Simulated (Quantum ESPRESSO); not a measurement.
# Carriers in MgSe, part 2 of 4

How do electrons and holes move in MgSe? Find the band edges, their curvature and the transport coefficients against doping.

Quantum ESPRESSO 7.5; DFT PBEsol, scalar-relativistic, plane waves, PseudoDojo norm-conserving pseudopotentials.

So far, gap on the ground-state mesh (eV): step 2 (a first look on a coarse mesh) 1.77.

The database entry behind the starting cell differs from later determinations by our own check (0.1 to 0.3 % short, probably kX units), so it need not match the best structure at ambient conditions.

### 3. Ground state

The self-consistent density of the unstrained cell, on which its band runs build.

Input file scf.in:

```
&CONTROL
  calculation = 'scf'
  prefix      = 'x'
  outdir      = './tmp'
  pseudo_dir  = './pseudo'
  tprnfor     = .true.
  tstress     = .true.
/
&SYSTEM
  ibrav       = 0
  nat         = 2
  ntyp        = 2
  ecutwfc     = 86.0
  occupations = 'fixed'
  nbnd        = 15
/
&ELECTRONS
  conv_thr         = 1.0d-12
  mixing_beta      = 0.7
  electron_maxstep = 100
/
ATOMIC_SPECIES
 Mg     24.3050  Mg.upf
 Se     78.9710  Se.upf
CELL_PARAMETERS angstrom
     0.000000000    2.725500000    2.725500000
     2.725500000    0.000000000    2.725500000
     2.725500000    2.725500000    0.000000000
ATOMIC_POSITIONS crystal
 Mg     0.000000000   0.000000000   0.000000000
 Se     0.500000000   0.500000000   0.500000000
K_POINTS automatic
 8 8 8 0 0 0
```

Started as:

```bash
$ OMP_NUM_THREADS=1 mpirun -n 4 pw.x -nk 4 -in scf.in > scf.out
```

Output:

```text
[banner, memory and clock lines left out]
Program PWSCF v.7.5

     Message from routine setup:
     using ibrav=0 with symmetry is DISCOURAGED, use correct ibrav instead

     G-vector sticks info

     bravais-lattice index     =            0
     lattice parameter (alat)  =       7.2838  a.u.
     unit-cell volume          =     273.2531 (a.u.)^3
     number of atoms/cell      =            2
     number of atomic types    =            2
     number of electrons       =        26.00
     number of Kohn-Sham states=           15
     kinetic-energy cutoff     =      86.0000  Ry
     charge density cutoff     =     344.0000  Ry
     scf convergence threshold =      1.0E-12
     mixing beta               =       0.7000
     number of iterations used =            8  plain     mixing
     Exchange-correlation= PBESOL
                           (   1   4  10   8   0   0   0)

     celldm(1)=   7.283834  celldm(2)=   0.000000  celldm(3)=   0.000000
     celldm(4)=   0.000000  celldm(5)=   0.000000  celldm(6)=   0.000000

     crystal axes: (cart. coord. in units of alat)
               a(1) = (   0.000000   0.707107   0.707107 )
               a(2) = (   0.707107   0.000000   0.707107 )
               a(3) = (   0.707107   0.707107   0.000000 )

     reciprocal axes: (cart. coord. in units 2 pi/alat)
               b(1) = ( -0.707107  0.707107  0.707107 )
               b(2) = (  0.707107 -0.707107  0.707107 )
               b(3) = (  0.707107  0.707107 -0.707107 )

     PseudoPot. # 1 for Mg read from file:
     ./pseudo/Mg.upf
     Pseudo is Norm-conserving, Zval = 10.0
     Using radial grid of 1510 points,  4 beta functions with:
                l(1) =   0
                l(2) =   0
                l(3) =   1
                l(4) =   1

     PseudoPot. # 2 for Se read from file:
     ./pseudo/Se.upf
     Pseudo is Norm-conserving + core correction, Zval = 16.0
     Using radial grid of 1198 points,  6 beta functions with:
                l(1) =   0
                l(2) =   0
                l(3) =   1
                l(4) =   1
                l(5) =   2
                l(6) =   2

     atomic species   valence    mass     pseudopotential
     Mg               10.00    24.30500     Mg( 1.00)
     Se               16.00    78.97100     Se( 1.00)

     48 Sym. Ops., with inversion, found

   Cartesian axes

     site n.     atom                  positions (alat units)
         1        Mg     tau(   1) = (   0.0000000   0.0000000   0.0000000  )
         2        Se     tau(   2) = (   0.7071068   0.7071068   0.7071068  )

     number of k points=    29
                       cart. coord. in units 2pi/alat
        k(    1) = (   0.0000000   0.0000000   0.0000000), wk =   0.0039062
        k(    2) = (   0.0883883   0.0883883  -0.0883883), wk =   0.0312500
        k(    3) = (   0.1767767   0.1767767  -0.1767767), wk =   0.0312500
        k(    4) = (   0.2651650   0.2651650  -0.2651650), wk =   0.0312500
        k(    5) = (  -0.3535534  -0.3535534   0.3535534), wk =   0.0156250
        k(    6) = (   0.1767767   0.0000000   0.0000000), wk =   0.0234375
        k(    7) = (   0.2651650   0.0883883  -0.0883883), wk =   0.0937500
        k(    8) = (   0.3535534   0.1767767  -0.1767767), wk =   0.0937500
        k(    9) = (  -0.2651650  -0.4419417   0.4419417), wk =   0.0937500
        k(   10) = (  -0.1767767  -0.3535534   0.3535534), wk =   0.0937500
        k(   11) = (  -0.0883883  -0.2651650   0.2651650), wk =   0.0937500
        k(   12) = (   0.0000000  -0.1767767   0.1767767), wk =   0.0468750
        k(   13) = (   0.3535534   0.0000000   0.0000000), wk =   0.0234375
        k(   14) = (   0.4419417   0.0883883  -0.0883883), wk =   0.0937500
        k(   15) = (  -0.1767767  -0.5303301   0.5303301), wk =   0.0937500
        k(   16) = (  -0.0883883  -0.4419417   0.4419417), wk =   0.0937500
[...]
k(   22) = (   0.3535534   0.1767767   0.0000000), wk =   0.0937500
        k(   23) = (  -0.2651650  -0.4419417   0.6187184), wk =   0.1875000
        k(   24) = (  -0.1767767  -0.3535534   0.5303301), wk =   0.0937500
        k(   25) = (  -0.1767767  -0.5303301   0.7071068), wk =   0.0937500
        k(   26) = (  -0.0883883  -0.4419417   0.6187184), wk =   0.1875000
        k(   27) = (   0.0000000  -0.3535534   0.5303301), wk =   0.0937500
        k(   28) = (  -0.7071068   0.1767767  -0.0000000), wk =   0.0468750
        k(   29) = (  -0.7071068   0.3535534   0.0000000), wk =   0.0234375

     Dense  grid:    29603 G-vectors     FFT dimensions: (  45,  45,  45)

     Initial potential from superposition of free atoms

     starting charge      25.9991, renormalised to      26.0000
     Starting wfcs are   14 randomized atomic wfcs +    1 random wfcs

     per-process dynamical memory:    30.4 Mb

     Self-consistent Calculation

     iteration #  1     ecut=    86.00 Ry     beta= 0.70
     Davidson diagonalization with overlap
     ethr =  1.00E-02,  avg # of iterations =  4.2

     Threshold (ethr) on eigenvalues was too large:
     Diagonalizing with lowered threshold

     Davidson diagonalization with overlap
     ethr =  2.38E-04,  avg # of iterations =  2.2

     total energy              =    -361.00004250 Ry
     estimated scf accuracy    <       0.05981413 Ry

     iteration #  2     ecut=    86.00 Ry     beta= 0.70
     Davidson diagonalization with overlap
     ethr =  2.30E-04,  avg # of iterations =  2.4

     total energy              =    -361.01361491 Ry
     estimated scf accuracy    <       0.00750038 Ry

     iteration #  3     ecut=    86.00 Ry     beta= 0.70
     Davidson diagonalization with overlap
     ethr =  2.88E-05,  avg # of iterations =  2.4

     total energy              =    -361.01512986 Ry
     estimated scf accuracy    <       0.00018417 Ry

     iteration #  4     ecut=    86.00 Ry     beta= 0.70
     Davidson diagonalization with overlap
     ethr =  7.08E-07,  avg # of iterations =  3.3

     total energy              =    -361.01514898 Ry
     estimated scf accuracy    <       0.00001205 Ry

     iteration #  5     ecut=    86.00 Ry     beta= 0.70
     Davidson diagonalization with overlap
     ethr =  4.63E-08,  avg # of iterations =  2.0

     total energy              =    -361.01515139 Ry
     estimated scf accuracy    <       0.00000024 Ry

     iteration #  6     ecut=    86.00 Ry     beta= 0.70
     Davidson diagonalization with overlap
     ethr =  9.21E-10,  avg # of iterations =  2.3

     total energy              =    -361.01515142 Ry
     estimated scf accuracy    <       0.00000002 Ry

     iteration #  7     ecut=    86.00 Ry     beta= 0.70
     Davidson diagonalization with overlap
     ethr =  6.98E-11,  avg # of iterations =  2.8

     total energy              =    -361.01515143 Ry
     estimated scf accuracy    <          4.0E-09 Ry

     iteration #  8     ecut=    86.00 Ry     beta= 0.70
     Davidson diagonalization with overlap
     ethr =  1.53E-11,  avg # of iterations =  2.0

     total energy              =    -361.01515143 Ry
     estimated scf accuracy    <          9.8E-12 Ry

     iteration #  9     ecut=    86.00 Ry     beta= 0.70
     Davidson diagonalization with overlap
     ethr =  1.00E-13,  avg # of iterations =  3.9

     total energy              =    -361.01515143 Ry
     estimated scf accuracy    <          1.7E-11 Ry

     iteration # 10     ecut=    86.00 Ry     beta= 0.70
     Davidson diagonalization with overlap
     ethr =  1.00E-13,  avg # of iterations =  1.4

     total energy              =    -361.01515143 Ry
     estimated scf accuracy    <          2.5E-12 Ry

     iteration # 11     ecut=    86.00 Ry     beta= 0.70
     Davidson diagonalization with overlap
     ethr =  1.00E-13,  avg # of iterations =  1.0

     End of self-consistent calculation

          k = 0.0000 0.0000 0.0000 (  3695 PWs)   bands (ev):

   -67.0332 -38.3375 -38.3375 -38.3294 -38.3294 -38.3294 -33.9751 -33.9751
   -33.9751  -4.9922   7.9809   7.9809   7.9809  10.4761  15.3606

          k = 0.0884 0.0884-0.0884 (  3695 PWs)   bands (ev):

   -67.0331 -38.3375 -38.3375 -38.3293 -38.3293 -38.3293 -33.9756 -33.9751
   -33.9751  -4.8585   6.7426   7.8797   7.8797  11.4555  15.0216

          k = 0.1768 0.1768-0.1768 (  3675 PWs)   bands (ev):

   -67.0331 -38.3376 -38.3376 -38.3293 -38.3292 -38.3292 -33.9769 -33.9752
   -33.9752  -4.4999   4.9378   7.6610   7.6610  12.0067  15.0217

          k = 0.2652 0.2652-0.2652 (  3681 PWs)   bands (ev):

   -67.0330 -38.3376 -38.3376 -38.3292 -38.3291 -38.3291 -33.9782 -33.9752
   -33.9752  -4.0711   3.5405   7.4704   7.4704  11.8102  14.2975

          k =-0.3536-0.3536 0.3536 (  3708 PWs)   bands (ev):

   -67.0330 -38.3377 -38.3377 -38.3292 -38.3290 -38.3290 -33.9787 -33.9752
   -33.9752  -3.8631   2.9974   7.3980   7.3980  11.6935  14.0395

          k = 0.1768 0.0000 0.0000 (  3683 PWs)   bands (ev):

   -67.0331 -38.3376 -38.3374 -38.3294 -38.3293 -38.3293 -33.9755 -33.9753
   -33.9753  -4.8146   6.7732   7.6245   7.6245  11.8738  14.3456

          k = 0.2652 0.0884-0.0884 (  3672 PWs)   bands (ev):

   -67.0331 -38.3377 -38.3374 -38.3294 -38.3291 -38.3291 -33.9765 -33.9755
   -33.9753  -4.5320   5.4257   7.3241   7.3867  12.5881  14.1747

          k = 0.3536 0.1768-0.1768 (  3676 PWs)   bands (ev):

   -67.0330 -38.3377 -38.3375 -38.3293 -38.3291 -38.3290 -33.9777 -33.9755
   -33.9754  -4.1214   4.0224   7.0187   7.1478  12.4389  13.7229

          k =-0.2652-0.4419 0.4419 (  3686 PWs)   bands (ev):

   -67.0330 -38.3377 -38.3376 -38.3292 -38.3290 -38.3290 -33.9785 -33.9756
   -33.9754  -3.8237   3.2302   6.6810   7.1678  12.3418  13.4447

          k =-0.1768-0.3536 0.3536 (  3693 PWs)   bands (ev):

   -67.0330 -38.3377 -38.3376 -38.3292 -38.3290 -38.3290 -33.9783 -33.9757
   -33.9752  -3.8925   3.4028   6.5413   7.3728  12.5232  13.6076

          k =-0.0884-0.2652 0.2652 (  3686 PWs)   bands (ev):

   -67.0331 -38.3377 -38.3375 -38.3292 -38.3291 -38.3291 -33.9773 -33.9757
   -33.9751  -4.2623   4.4370   6.6898   7.6730  12.7975  14.2845

          k = 0.0000-0.1768 0.1768 (  3681 PWs)   bands (ev):

   -67.0331 -38.3376 -38.3375 -38.3293 -38.3293 -38.3292 -33.9762 -33.9755
   -33.9750  -4.6496   5.7957   7.2065   7.8995  12.3939  14.6388

          k = 0.3536 0.0000 0.0000 (  3655 PWs)   bands (ev):

   -67.0331 -38.3377 -38.3373 -38.3295 -38.3290 -38.3290 -33.9765 -33.9758
   -33.9758  -4.3458   5.2098   6.9323   6.9323  12.0065  13.0121

          k = 0.4419 0.0884-0.0884 (  3663 PWs)   bands (ev):

   -67.0330 -38.3377 -38.3373 -38.3294 -38.3289 -38.3289 -33.9774 -33.9760
   -33.9759  -4.0157   4.3877   6.4042   6.6964  11.4877  13.1041

          k =-0.1768-0.5303 0.5303 (  3667 PWs)   bands (ev):

   -67.0330 -38.3377 -38.3374 -38.3293 -38.3289 -38.3288 -33.9780 -33.9763
   -33.9758  -3.7190   3.7771   5.6492   6.7036  11.4670  14.2178

          k =-0.0884-0.4419 0.4419 (  3676 PWs)   bands (ev):

   -67.0330 -38.3376 -38.3376 -38.3292 -38.3290 -38.3289 -33.9779 -33.9767
   -33.9756  -3.6754   3.7367   5.2035   6.9519  11.8909  14.8178

          k = 0.0000-0.3536 0.3536 (  3669 PWs)   bands (ev):

[...]
k = 0.5303-0.0000 0.0000 (  3679 PWs)   bands (ev):

[...]
k =-0.0884-0.6187 0.6187 (  3680 PWs)   bands (ev):

[...]
k = 0.0000-0.5303 0.5303 (  3703 PWs)   bands (ev):

[...]
k =-0.7071 0.0000 0.0000 (  3692 PWs)   bands (ev):

[...]
k = 0.3536 0.1768 0.0000 (  3662 PWs)   bands (ev):

   -67.0331 -38.3377 -38.3374 -38.3293 -38.3290 -38.3290 -33.9771 -33.9760
   -33.9753  -4.2219   4.6821   6.4253   7.2737  12.8163  13.9378

          k =-0.2652-0.4419 0.6187 (  3678 PWs)   bands (ev):

   -67.0330 -38.3377 -38.3375 -38.3292 -38.3290 -38.3289 -33.9778 -33.9763
   -33.9755  -3.8628   3.8819   5.8740   6.9344  12.7166  13.6130

          k =-0.1768-0.3536 0.5303 (  3674 PWs)   bands (ev):

   -67.0330 -38.3376 -38.3376 -38.3291 -38.3291 -38.3289 -33.9782 -33.9763
   -33.9756  -3.6946   3.5182   5.7296   6.7572  12.6987  13.3181

          k =-0.1768-0.5303 0.7071 (  3683 PWs)   bands (ev):

   -67.0330 -38.3377 -38.3373 -38.3294 -38.3289 -38.3288 -33.9778 -33.9765
   -33.9760  -3.7430   4.0647   5.8227   6.2636  11.3898  13.2243

          k =-0.0884-0.4419 0.6187 (  3677 PWs)   bands (ev):

   -67.0330 -38.3376 -38.3374 -38.3293 -38.3290 -38.3287 -33.9778 -33.9770
   -33.9760  -3.5706   4.0697   5.0148   6.0977  11.8442  14.3752

          k = 0.0000-0.3536 0.5303 (  3671 PWs)   bands (ev):

   -67.0330 -38.3376 -38.3375 -38.3291 -38.3291 -38.3288 -33.9776 -33.9771
   -33.9758  -3.6256   4.1022   4.8671   6.4233  12.4163  14.3080

          k =-0.7071 0.1768-0.0000 (  3690 PWs)   bands (ev):

   -67.0330 -38.3376 -38.3373 -38.3294 -38.3288 -38.3287 -33.9780 -33.9767
   -33.9764  -3.5261   3.9279   5.6060   5.7444  10.8766  12.9673

          k =-0.7071 0.3536 0.0000 (  3676 PWs)   bands (ev):

   -67.0330 -38.3375 -38.3374 -38.3291 -38.3291 -38.3287 -33.9774 -33.9774
   -33.9763  -3.5078   4.6319   4.6319   5.4116  12.5168  14.9086

     highest occupied, lowest unoccupied level (ev):     7.9809    9.7538

!    total energy              =    -361.01515143 Ry
     estimated scf accuracy    <          1.1E-13 Ry

     The total energy is the sum of the following terms:
     one-electron contribution =    -213.43271797 Ry
     hartree contribution      =     108.37274059 Ry
     xc contribution           =     -63.64906699 Ry
     ewald contribution        =    -192.30610706 Ry

     convergence has been achieved in  11 iterations

     Forces acting on atoms (cartesian axes, Ry/au):

     atom    1 type  1   force =     0.00000000   -0.00000000    0.00000000
     atom    2 type  2   force =     0.00000000   -0.00000000    0.00000000

     Total force =     0.000000     Total SCF correction =     0.000000

     Computing stress (Cartesian axis) and pressure

          total   stress  (Ry/bohr**3)                   (kbar)     P=       -0.05
  -0.00000036  -0.00000000  -0.00000000           -0.05       -0.00       -0.00
  -0.00000000  -0.00000036  -0.00000000           -0.00       -0.05       -0.00
  -0.00000000  -0.00000000  -0.00000036           -0.00       -0.00       -0.05

     XML data file, charge density, pseudopotentials, collected wavefunctions
```

Wall time 5.9 s (4 MPI ranks of Intel Xeon 6975P-C (Granite Rapids), shared host); peak memory 0.08 GiB.

Numbers from this step:

- free energy: -4911.8614 eV
- energy per atom: -2455.9307 eV
- pressure: -0.005 GPa
- gap on the ground-state mesh: 1.773 eV

At this level the gap is 1.77 eV on the k-mesh of the self-consistent run, which can miss the band edges.

[end of part 2 of 4]

[Launcher and loader lines and one remark on files are left out of these logs.]

[Logs are printed without paths, hosts, clocks, repeated set-up lines and the standing remarks that a program may print on its own settings, such as how far it seeks lower states.]

[Hosts, paths, dates, database ids (printed as entryN), source tags and the programs' standing remarks are cut or masked in the printed files.]
